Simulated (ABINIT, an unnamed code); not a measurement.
# KCaF3 (Pm-3m): one GW calculation in two programs, part 2 of 2

Aim: repeat a many-body step on KCaF3 (Pm-3m) in a second program.

ABINIT 10.8.3 and the unnamed code; PBEsol and many-body steps on it, plane waves. Known limits of the many-body steps: not at the basis limit; coarse k mesh.

So far. Step 3 (Screening, 2×2×2 mesh, 79 bands, screening to 114.3 eV): Local fields lower ε∞ by 7 %. On a Γ-centred mesh this coarse the value itself is usually too large, while a short band sum pulls it down. Step 4 (ABINIT, norm-conserving, Godby-Needs plasmon pole): The gap on the mesh goes from 6.06 eV to 9.53 eV, a correction of +3.47 eV.

### 6. ABINIT, norm-conserving, contour deformation

This step: G0W0 on PBEsol, plane waves, norm-conserving pseudopotentials.

Input file run.abi:

```
acell 3*1.0 Angstrom
rprim 
  4.481726000000 0.000000000000 0.000000000000
  0.000000000000 4.481726000000 0.000000000000
  0.000000000000 0.000000000000 4.481726000000
ntypat 3
znucl 19 20 9
natom 5
typat 1 2 3 3 3
xred 
  0.500000000000 0.500000000000 0.500000000000
  0.000000000000 0.000000000000 0.000000000000
  0.000000000000 0.500000000000 0.000000000000
  0.000000000000 0.000000000000 0.500000000000
  0.500000000000 0.000000000000 0.000000000000
pp_dirpath "pseudos"
pseudos "K.upf, Ca.upf, F.upf"
ecut 36
ngkpt 2 2 2
nshiftk 1
shiftk 0 0 0
kptopt 1
chksymbreak 0
istwfk *1
occopt 1
irdwfk 1
optdriver 4
nband 79
gwcalctyp 2
ecutsigx 36
symsigma 1
nkptgw 2
kptgw 
  0.5000000000 0.5000000000 0.5000000000
  0.0000000000 0.0000000000 0.0000000000
bdgw 
  18 23
  18 24
ecuteps 4.2
irdscr 1
indata_prefix "in"
outdata_prefix "out"
tmpdata_prefix "tmp"
```

Started as:

```sh
$ OMP_NUM_THREADS=1 mpirun -n 4 abinit run.abi > log
```

Numbers of over 12 decimals in the logs are rounded to 6 here.

Output:

```text
.Version 10.8.3 of ABINIT. v10.8.2 released Aug 2026.

 Symmetries : space group Pm -3 m (#221); Bravais cP (primitive cubic)
[... echo of the input left out ...]
== DATASET  1 ==================================================================
-   mpi_nproc: 4, omp_nthreads: 1 (-1 if OMP is not activated)

--- !DatasetInfo
iteration_state: {dtset: 1, }
dimensions: {natom: 5, nkpt: 4, mband: 79, nsppol: 1, nspinor: 1, nspden: 1, mpw: 6302, }
cutoff_energies: {ecut:  36.0, pawecutdg:  -1.0, }
electrons: {nelect:   4.00000000E+01, charge:   0.00000000E+00, occopt:   1.00000000E+00, tsmear:   1.00000000E-02, }

 SIGMA: Calculation of the GW corrections

 Based on a program developped by R.W. Godby, V. Olevano, G. Onida, and L. Reining.
 Incorporated in ABINIT by V. Olevano, G.-M. Rignanese, and M. Torrent.
.Using double precision arithmetic ; gwpc =  8

[... cell and pseudopotentials left out ...]
--------------------------------------------------------------------------------

 ==== K-mesh for the wavefunctions ====
 Number of points in the irreducible wedge :     4
[... list of points left out ...]
 Together with 48 symmetry operations and time-reversal symmetry
 yields     8 points in the full Brillouin Zone.

 ==== Q-mesh for screening function ====
 Number of points in the irreducible wedge :     4
[... list of points left out ...]
 Together with 48 symmetry operations and time-reversal symmetry
 yields     8 points in the full Brillouin Zone.

 vcoul_init : cutoff-mode = AUXILIARY_FUNCTION
 q-points for optical limit:   1
     1)      0.000010    0.000020    0.000030
 setmesh: FFT mesh size selected  =    45x   45x   45
          total number of points  =        91125

 Number of electrons calculated from density =   40.0000; Expected =   40.0000
[...]
number of omega for Sigma on real axis              0
 max omega for Sigma on real axis  [eV]           0.00
 zcut for avoiding poles [eV]                     0.10

 EPSILON^-1 parameters (SCR file):
 dimension of the eps^-1 matrix on file            251
 dimension of the eps^-1 matrix used               251
 number of plane-waves for wavefunctions          6235
 number of bands                                    79
 number of q-points in IBZ                           4
 number of frequencies                              24
 number of real frequencies                         16
 number of imag frequencies                          8

 matrix elements of self-energy operator (all in [eV])

 Perturbative Calculation

--- !SelfEnergy_ee
iteration_state: {dtset: 1, }
kpoint     : [   0.500,    0.500,    0.500, ]
spin       : 1
KS_gap     :    9.665
QP_gap     :   14.153
Delta_QP_KS:    4.488
data: !SigmaeeData |
     Band     E0 <VxcDFT>   SigX SigC(E0)      Z dSigC/dE  Sig(E)    E-E0       E
       18  -0.452 -22.095 -29.579   5.064   0.789  -0.267 -24.004  -1.909  -2.362
       18   0.000   0.000   0.000   0.000   0.000   0.000   0.000   0.000   0.000
       19  -0.452 -22.095 -29.579   5.064   0.789  -0.267 -24.004  -1.909  -2.362
[...]
--- !SelfEnergy_ee
iteration_state: {dtset: 1, }
kpoint     : [   0.000,    0.000,    0.000, ]
spin       : 1
KS_gap     :    6.237
QP_gap     :    9.699
Delta_QP_KS:    3.461
data: !SigmaeeData |
     Band     E0 <VxcDFT>   SigX SigC(E0)      Z dSigC/dE  Sig(E)    E-E0       E
[...]
24   8.376 -12.906  -6.207  -2.755   0.871  -0.149  -9.472   3.433  11.809
       24   0.000   0.000   0.000  -0.000   0.000   0.000  -0.000  -0.000  -0.000

== END DATASET(S) ==============================================================
================================================================================

 -outvars: echo values of variables after computation  --------
           etotal      0.0000000000E+00
            nband          79
             nkpt           4
          spgroup         221
 [... the other variables as echoed above ...]

 Calculation completed.
```

Numbers from this step:

```yaml
g0w0_gap_on_the_points_computed: 9.489 eV
starting_gap_on_the_mesh: 6.057 eV
k_of_the_valence_top: 0.5, 0.5, 0.5
k_of_the_conduction_bottom: 0, 0, 0
z_at_the_valence_top: 0.789
z_at_the_conduction_bottom: 0.893
least_direct_g0w0_gap_on_the_computed_points: 9.699 eV
```

Against G0W0 in ABINIT (2×2×2 mesh, 79 bands, screening to 114.3 eV, Godby-Needs plasmon pole), the gap moves by −0.040 eV.

### 7. The unnamed code, norm-conserving, Godby-Needs plasmon pole

This step: unnamed code; G0W0 on PBEsol, plane waves, norm-conserving pseudopotentials.

G0W0 replaces the xc potential by the self-energy, built once from these orbitals. Only a window of levels is corrected, while the sums run over the empty bands that the input names.

Input file input.yaml:

```yaml
crystal:
  lattice:
    - [4.481726, 0.0, 0.0]
    - [0.0, 4.481726, 0.0]
    - [0.0, 0.0, 4.481726]
  atoms:
    - { symbol: K, position: [0.5, 0.5, 0.5] }
    - { symbol: Ca, position: [0.0, 0.0, 0.0] }
    - { symbol: F, position: [0.0, 0.5, 0.0] }
    - { symbol: F, position: [0.0, 0.0, 0.5] }
    - { symbol: F, position: [0.5, 0.0, 0.0] }
kpoints:
  mp_grid: { grid: [2, 2, 2] }
hamiltonian:
  xc: pbesol
  pseudopotentials: { kind: nc, accuracy: standard }
scf:
  occupations: { method: fixed }
gw:
  n_empty_bands: 59
  ecut_chi: 114.29
  qp_bands: [v2, c2]
  qp_kpoints: [[0.5, 0.5, 0.5], [0.0, 0.0, 0.0]]
  screening: { model: godby_needs }
  pair_densities: pseudo
  plasmon_pole_fit_frequency: 24.7525
basis:
  ecutwfc: 979.61
```

Started as:

```sh
$ dft run input.yaml --threads 4 --pin off --max-ram 7372MiB --backend cpu --events-out ev --progress --plain --runs-dir out
```

Output:

```text
Warning: basis.ecutwfc = 979.61 eV is below the records' recommended 1142.878222 eV, and the density's cutoff is lower with it unless basis.ecutrho_ratio is high enough to keep the records' density cutoff: compare with a run at a higher cutoff
Engine: dft, aarch64-unknown-linux-gnu
Pseudopotentials: kind: nc
Pseudopotential: K, nc, valence charge 9, recommended cutoff 1006.821291 eV (normal), K.nc.paw (PseudoDojo's, or run here from an input of PseudoDojo's; its table is named by hamiltonian.pseudopotentials.accuracy)
Pseudopotential: Ca, nc, valence charge 10, recommended cutoff 925.187132 eV (normal), Ca.nc.paw (PseudoDojo's, or run here from an input of PseudoDojo's; its table is named by hamiltonian.pseudopotentials.accuracy)
Pseudopotential: F, nc, valence charge 7, recommended cutoff 1142.878222 eV (normal), F.nc.paw (PseudoDojo's, or run here from an input of PseudoDojo's; its table is named by hamiltonian.pseudopotentials.accuracy)
Functional definition: PBEsol
  exchange = pbesol_x
  correlation = pbesol_c
Crystal: 5 atoms, lattice volume = 90.019 Å³
Basis set: ecut = 979.61 eV, 6235 PW (Γ)
Bands: 25, of which v1, the nominal top of the filled ones, is band 20 counted from 1 (19 counted from 0)
Symmetry: 48 space group operations
Space group: Pm-3m (ITA 221), of the structure as read, at distance tolerance 4.5e-5 Å
k-points: 4 of 8
Non-local potential: K, projectors of the file, l = 0: 2, l = 1: 2, l = 2: 2
Non-local potential: Ca, projectors of the file, l = 0: 2, l = 1: 2, l = 2: 2
Non-local potential: F, projectors of the file, l = 0: 2, l = 1: 2, l = 2: 1
Initial density: superposition of atomic densities (chi_scale 0.1, normalization cell, long waves kept (reshape's long-wave potential 0.01 eV rms))
Initial wavefunctions: pseudopotential atomic-orbital guess
Functional: x = pbesol(κ = 0.804, μ = 0.123457), c = pbesol(β = 0.046)
SCF iter   1: F=—  HF=-3889.503645 eV  |F-HF|=—  |Δ(HF+E_count)|=         —  Δρ=1.69e-1  dr2=2.39e1  ethr=3.10e-3  ⟨swp⟩=9.5  Hψ=561  notcnv=0  defer=12
preconditioner: auto → Resta (q_TF=auto, 2.383 Å⁻¹)  ε∞=4.0  [insulator: Δε(μ)=3.168 eV  Ē_g=12.477 eV  n_scr=18 (ndim 8)  ℏωp=21.4 eV  f_vac=0.000  ε∞_Penn≈4.0]
SCF iter   2: F=—  HF=-3883.514347 eV  |F-HF|=—  |Δ(HF+E_count)|=    5.99e0  Δρ=5.92e-2  dr2=2.26e0  ethr=3.10e-3  ⟨swp⟩=6.5  Hψ=353  notcnv=0  defer=10
SCF iter   3: F=—  HF=-3882.867624 eV  |F-HF|=—  |Δ(HF+E_count)|=   6.47e-1  Δρ=1.84e-2  dr2=4.89e-1  ethr=3.10e-3  ⟨swp⟩=3.0  Hψ=195  notcnv=0  defer=8
SCF iter   4: F=—  HF=-3882.709383 eV  |F-HF|=—  |Δ(HF+E_count)|=   1.58e-1  Δρ=5.56e-3  dr2=4.72e-2  ethr=1.22e-3  ⟨swp⟩=4.5  Hψ=214  notcnv=0  defer=10
SCF iter   5: F=—  HF=-3882.711963 eV  |F-HF|=—  |Δ(HF+E_count)|=   2.58e-3  Δρ=1.18e-3  dr2=1.20e-3  ethr=1.18e-4  ⟨swp⟩=5.0  Hψ=206  notcnv=0  defer=9
SCF iter   6: F=—  HF=-3882.713177 eV  |F-HF|=—  |Δ(HF+E_count)|=   1.21e-3  Δρ=3.70e-4  dr2=1.64e-4  ethr=3.01e-6  ⟨swp⟩=3.0  Hψ=191  notcnv=0  defer=9
SCF iter   7: F=—  HF=-3882.713272 eV  |F-HF|=—  |Δ(HF+E_count)|=   9.46e-5  Δρ=6.60e-5  dr2=5.79e-6  ethr=4.10e-7  ⟨swp⟩=2.8  Hψ=163  notcnv=0  defer=9
SCF iter   8: F=—  HF=-3882.713278 eV  |F-HF|=—  |Δ(HF+E_count)|=   6.24e-6  Δρ=2.08e-5  dr2=5.60e-7  ethr=1.45e-8  ⟨swp⟩=2.0  Hψ=167  notcnv=0  defer=9
SCF iter   9: F=-3882.713278 eV  HF=-3882.713278 eV  |F-HF|=1.65e-8  |Δ(HF+E_count)|=   1.97e-8  Δρ=5.48e-6  dr2=3.09e-8  ethr=2.50e-10  ⟨swp⟩=17.2  Hψ=668  notcnv=0
SCF 1 converged in 9 iterations: F = -3882.713278 eV  dr2 = 3.09e-8
NSCF: frozen V_eff on 4 k-points
G₀W₀ screening: q 1/4
[... further progress lines ...]
SCF converged after 9 iterations
Free energy (F): -3882.713278 eV
Harris-Foulkes:  -3882.713278 eV  (|F-HF|=1.65e-8)
Internal energy: -3882.713278 eV  (E = F + TS)
E sigma→0 (E₀):  -3882.713278 eV
Fermi energy:    1.154804 eV
--- Per-component energies (eV) ---
  E_band       = -363.612413
  E_kinetic    = 1958.476030
  E_local      = -3730.802427  (includes V_loc(G=0)·N_el)
  E_nonlocal   = -10.870206
  E_hartree    = 1136.777945
  E_xc         = -815.759513
  E_vxc        = -853.976592  (∫ρ·V_xc dr)
  E_ewald      = -2420.535108
  E_smearing   = -0.000000  (= −TS)
  E_closure    = -0.000000  (closes the sum)
  Σ components = -3882.713278   (vs F -3882.713278, Δ=0.00e0)
--- Band table (eV) ---
  k-point 0: bands = [... 16 lower, 0.7749, 0.9752, 0.9752, 0.9752, 7.1978, 9.9513, 9.9513, 9.9513, ... 1 higher]
  k-point 1: bands = [... 16 lower, 0.5362, 0.6529, 0.9058, 0.9058, 9.2832, 9.8586, 10.3034, 10.7272, ... 1 higher]
  k-point 2: bands = [... 16 lower, 0.5885, 0.5885, 0.6581, 1.1454, 10.2380, 10.5258, 10.5258, 10.5564, ... 1 higher]
  k-point 3: bands = [... 16 lower, -0.1111, 1.1548, 1.1548, 1.1548, 10.8049, 10.8049, 10.8049, 11.0960, ... 1 higher]
--- G₀W₀: ω_p = 24.7525 eV, 8 q-points, 59 empty bands' worth ---
  eigenvalues of the whole cell's RPA ε∞ on this k-mesh (on a slab, of 1 + 4πα/V) = 2.0130, 2.0130, 2.0130; static W/v taken at q = 0 is 0.496776
  GN-PPA: 95452/505097 pairs with Re ω̃² < 0 across q-mesh
  bands read: the sum over 79 bands ends inside a degenerate multiplet in 1 slot, whose members it reads at an even weight; the widest, k=0: bands 79 to 81 (counted from 1) at 1/3 each
    ik  band        ε_KS         Σx   Σc(E_QP)       V_xc       Z   E_QP_lin       E_QP  E_QP is
     0    19      0.9752   -30.2035     5.7682   -22.2479  0.8033    -1.2503    -1.2121  root
     0    20      0.9752   -30.2035     5.7682   -22.2479  0.8033    -1.2503    -1.2121  root
     0    21      7.1978    -3.8805    -2.8033    -8.0881  0.8939     8.6094     8.6020  root
     0    22      9.9513    -6.2216    -3.3965   -12.9282  0.8783    13.3172    13.2614  root
     3    19      1.1548   -30.0327     5.7897   -22.0882  0.8012    -1.0384    -0.9999  root
     3    20      1.1548   -30.0327     5.7897   -22.0882  0.8012    -1.0384    -0.9999  root
     3    21     10.8049    -4.5799    -2.9069    -9.9454  0.8976    13.3092    13.2635  root
     3    22     10.8049    -4.5799    -2.9069    -9.9454  0.8976    13.3092    13.2635  root
```

Run time: 3 s. Hardware: 4 threads; peak memory 0.5 GiB.

Numbers from this step:

```
G0W0 gap on the points computed : 9.602 eV
starting gap on the mesh        : 6.043 eV
Z at the valence top            : 0.8012
Z at the conduction bottom      : 0.8939
k of the valence top            : -0.5, -0.5, -0.5
k of the conduction bottom      : 0, 0, 0
gap by the linearised equation  : 9.648 eV
```

Against G0W0 in ABINIT (2×2×2 mesh, 79 bands, screening to 114.3 eV, Godby-Needs plasmon pole), the gap moves by +0.073 eV.

### 8. The unnamed code, PAW, contour deformation

This step: G0W0 on PBEsol, plane waves, PAW.

input.yaml, the sections that differ from step 7:

```yaml
hamiltonian:
  xc: pbesol
gw:
  n_empty_bands: 59
  ecut_chi: 114.29
  qp_bands: [v2, c2]
  qp_kpoints: [[0.5, 0.5, 0.5], [0.0, 0.0, 0.0]]
  screening: { model: contour_deformation }
# crystal, kpoints, scf: as in step 7
# basis: removed
```

Output:

```text
[...]
Crystal: 5 atoms, lattice volume = 90.019 Å³
Basis set: ecut = 420 eV, 1791 PW (Γ)
Bands: 25, of which v1, the nominal top of the filled ones, is band 20 counted from 1 (19 counted from 0)
Symmetry: 48 space group operations
[...]
k-points: 4 of 8
[...]
SCF iter   1: F=—  HF=-5719.782656 eV  |F-HF|=—  |Δ(HF+E_count)|=         —  Δρ=1.01e-2  dr2=5.58e-2  ethr=1.77e-3  ⟨swp⟩=5.2  Hψ=404  notcnv=0  defer=8
[...]
SCF iter   6: F=-5719.767440 eV  HF=-5719.767440 eV  |F-HF|=5.94e-9  |Δ(HF+E_count)|=   2.42e-7  Δρ=3.25e-6  dr2=5.37e-9  ethr=2.50e-10  ⟨swp⟩=9.0  Hψ=439  notcnv=0
SCF 1 converged in 6 iterations: F = -5719.767440 eV  dr2 = 5.37e-9
[...]
NSCF: frozen V_eff on 4 k-points
G₀W₀ screening: q 1/4
[... further progress lines ...]
SCF converged after 6 iterations
Free energy (F): -5719.767440 eV
[...]
Internal energy: -5719.767440 eV  (E = F + TS)
E sigma→0 (E₀):  -5719.767440 eV
Fermi energy:    1.088083 eV
[...]
--- Band table (eV) ---
  k-point 0: bands = [... 16 lower, 0.7056, 0.9117, 0.9117, 0.9117, 7.1115, 9.8721, 9.8721, 9.8721, ... 1 higher]
  k-point 1: bands = [... 16 lower, 0.4657, 0.5825, 0.8437, 0.8437, 9.2028, 9.7739, 10.2267, 10.6538, ... 1 higher]
  k-point 2: bands = [... 16 lower, 0.5181, 0.5181, 0.5995, 1.0778, 10.1649, 10.4514, 10.4514, 10.4739, ... 1 higher]
  k-point 3: bands = [... 16 lower, -0.1849, 1.0881, 1.0881, 1.0881, 10.7187, 10.7187, 10.7187, 11.0260, ... 1 higher]
--- G₀W₀: contour deformation, 5 samples at zero and on the imaginary axis and 1 off it, 8 q-points, 59 empty bands' worth ---
[...]
`?` marks the rows in doubt; gw_qp.tsv's column doubts and the gw_qp event give each row's grounds
[...]
0    19      0.9117   -31.4709     5.9113   -23.5631  0.7831    -1.1364    -1.0848  root
     0    20      0.9117   -31.4709     5.9113   -23.5631  0.7831    -1.1364    -1.0848  root
     0    21      7.1115    -4.6131    -2.8107    -8.8882  0.8848     8.5897     8.5759  root
     0    22      9.8721    -6.7194    -3.5941   -13.6253  0.8637    13.2909    13.1839  root ?
     3    19      1.0881   -31.2307     5.9313   -23.3231  0.7808    -0.9395    -0.8882  root
     3    20      1.0881   -31.2307     5.9313   -23.3231  0.7808    -0.9395    -0.8882  root
     3    21     10.7187    -5.0189    -2.9898   -10.4906  0.8791    13.2507    13.2005  root
     3    22     10.7187    -5.0189    -2.9898   -10.4906  0.8791    13.2507    13.2005  root
```

Run time: 2 s. Hardware: 4 threads; peak memory 0.34 GiB.

This step gave:

```
G0W0 gap on the points computed : 9.464 eV
starting gap on the mesh        : 6.023 eV
Z at the valence top            : 0.7808
Z at the conduction bottom      : 0.8848
k of the valence top            : -0.5, -0.5, -0.5
k of the conduction bottom      : 0, 0, 0
gap by the linearised equation  : 9.529 eV
```

Against G0W0 in ABINIT (2×2×2 mesh, 79 bands, screening to 114.3 eV, contour deformation), the gap moves by −0.025 eV.

### 9. The unnamed code, norm-conserving, contour deformation

This step: G0W0 on PBEsol, plane waves, norm-conserving pseudopotentials.

Edit input.yaml of step 8 so:

```diff
@@ -15,2 +15,3 @@
   xc: pbesol
+  pseudopotentials: { kind: nc, accuracy: standard }
 scf:
@@ -23 +24,4 @@
   screening: { model: contour_deformation }
+  pair_densities: pseudo
+basis:
+  ecutwfc: 979.61
```

Output:

```text
[...]
Crystal: 5 atoms, lattice volume = 90.019 Å³
Basis set: ecut = 979.61 eV, 6235 PW (Γ)
Bands: 25, of which v1, the nominal top of the filled ones, is band 20 counted from 1 (19 counted from 0)
Symmetry: 48 space group operations
[...]
k-points: 4 of 8
[...]
0    21      7.1978    -3.8805    -2.8087    -8.0881  0.8850     8.6091     8.5967  root
     0    22      9.9513    -6.2216    -3.4831   -12.9282  0.8641    13.2743    13.1748  root
     3    19      1.1548   -30.0327     5.8462   -22.0882  0.7840    -1.0017    -0.9434  root
     3    20      1.1548   -30.0327     5.8462   -22.0882  0.7840    -1.0017    -0.9434  root
     3    21     10.8049    -4.5799    -2.9530    -9.9454  0.8792    13.2641    13.2174  root
     3    22     10.8049    -4.5799    -2.9530    -9.9454  0.8792    13.2641    13.2174  root
[key lines of the parts left out:]
SCF converged after 9 iterations
Free energy (F): -3882.713278 eV
Fermi energy:    1.154804 eV
```

Wall time 3.7 s (4 threads); peak memory 0.5 GiB.

Numbers from this step:

```yaml
g0w0_gap_on_the_points_computed: 9.540 eV
starting_gap_on_the_mesh: 6.043 eV
k_of_the_valence_top: -0.5, -0.5, -0.5
k_of_the_conduction_bottom: 0, 0, 0
gap_by_the_linearised_equation: 9.611 eV
```

Against G0W0 in ABINIT (2×2×2 mesh, 79 bands, screening to 114.3 eV, contour deformation), the gap moves by +0.051 eV.

### 10. The runs together

Times are wall times on the hardware named with each run, good to a factor of about two. A run's time includes the screening step that it read.

```
                                              run   mesh  bands  screening cutoff (eV)  DFT gap (eV)  gap on the mesh (eV)  direct (eV)  ε∞ used   time
ABINIT, norm-conserving, Godby-Needs plasmon pole  2×2×2     79                  114.3         6.057                 9.529        9.739     2.00      -
     ABINIT, norm-conserving, contour deformation  2×2×2     79                  114.3         6.057                 9.489        9.699     2.01      -
unnamed code, norm-conserving, Godby-Needs plasmon pole  2×2×2     79                 114.29         6.043                 9.602            -     2.01    3 s
                unnamed, PAW, contour deformation  2×2×2     79                 114.29         6.023                 9.464            -     2.02    2 s
    unnamed, norm-conserving, contour deformation  2×2×2     79                 114.29         6.043                 9.540            -     2.01  3.7 s
```

### 11. Results

```json
{"ABINIT, norm-conserving, Godby-Needs plasmon pole": "9.529 eV", "ABINIT, norm-conserving, contour deformation": "9.489 eV", "unnamed code, norm-conserving, Godby-Needs plasmon pole": "9.602 eV", "unnamed code, PAW, contour deformation": "9.464 eV", "unnamed code, norm-conserving, contour deformation": "9.540 eV", "known limits": "not at the basis limit; coarse k mesh"}
```

In words: unnamed code, norm-conserving, Godby-Needs plasmon pole lies +0.073 eV from ABINIT, norm-conserving, Godby-Needs plasmon pole; the starts differ by −0.014 eV and the shifts by +0.087 eV. The unnamed code solves the quasiparticle equation for its root while ABINIT linearises it; linearised, the unnamed code gives 9.648 eV, +0.119 eV from ABINIT. The unnamed code, PAW, contour deformation lies −0.025 eV from ABINIT, norm-conserving, contour deformation; the starts differ by −0.033 eV and the shifts by +0.008 eV. The unnamed code solves the quasiparticle equation for its root while ABINIT linearises it; linearised, the unnamed code gives 9.529 eV, +0.040 eV from ABINIT. The unnamed code, norm-conserving, contour deformation lies +0.051 eV from ABINIT, norm-conserving, contour deformation; the starts differ by −0.014 eV and the shifts by +0.065 eV. The unnamed code solves the quasiparticle equation for its root while ABINIT linearises it; linearised, the unnamed code gives 9.611 eV, +0.122 eV from ABINIT. Rows with PAW differ in potentials and in the treatment of core-valence exchange; only pairs with norm-conserving files and the same frequency model test the programs themselves. The unnamed code builds its density on the GW mesh itself and its time holds the whole chain; ABINIT read a density from a denser mesh. Bands and cutoff are finite, so the gap is not at the basis limit. The miss can reach some tenths of an eV and take either sign; the mesh is an error of its own. In the G0W0 runs levels were corrected at 2 k points alone, so a gap called «on the mesh» is the least over those, and an edge elsewhere would be missed. Mesh or cutoff lie under what a gap needs, so these runs test behaviour and cost; their gaps are not to be quoted. The 2×2×2 mesh is coarse for this cell (its supercell is 9 Å along the shortest edge). The RPA ε∞ on it, from the PBEsol start, is 2.01; such meshes misread the long-range screening, most where the gap is narrow. This is the ideal cubic cell; many perovskites, halides above all, are cubic only on average, and local tilts or off-centring can widen the gap.

[Paths, hosts, dates, memory and timing lines, banners, echoed tables and standing remarks are left out of the program output.]

[Logs are printed without paths, hosts, clocks, repeated set-up lines and the standing remarks that a program may print on its own settings, such as how far it seeks lower states.]

[Runs of the session that timed out or met a known fault of the program may be left out.]

[Hosts, paths, dates, database ids (printed as entryN), source tags and the programs' standing remarks are cut or masked in the printed files.]

[G0W0 gaps are taken among the corrected bands and points alone; a level outside them can change the order at an edge.]

[Where the unnamed code stands beside ABINIT at settings called matched, ABINIT's density can come from a denser mesh and the files from another edition; pairs whose starting gaps differed by over 0.03 eV were left out, so agreement reads better than it is.]
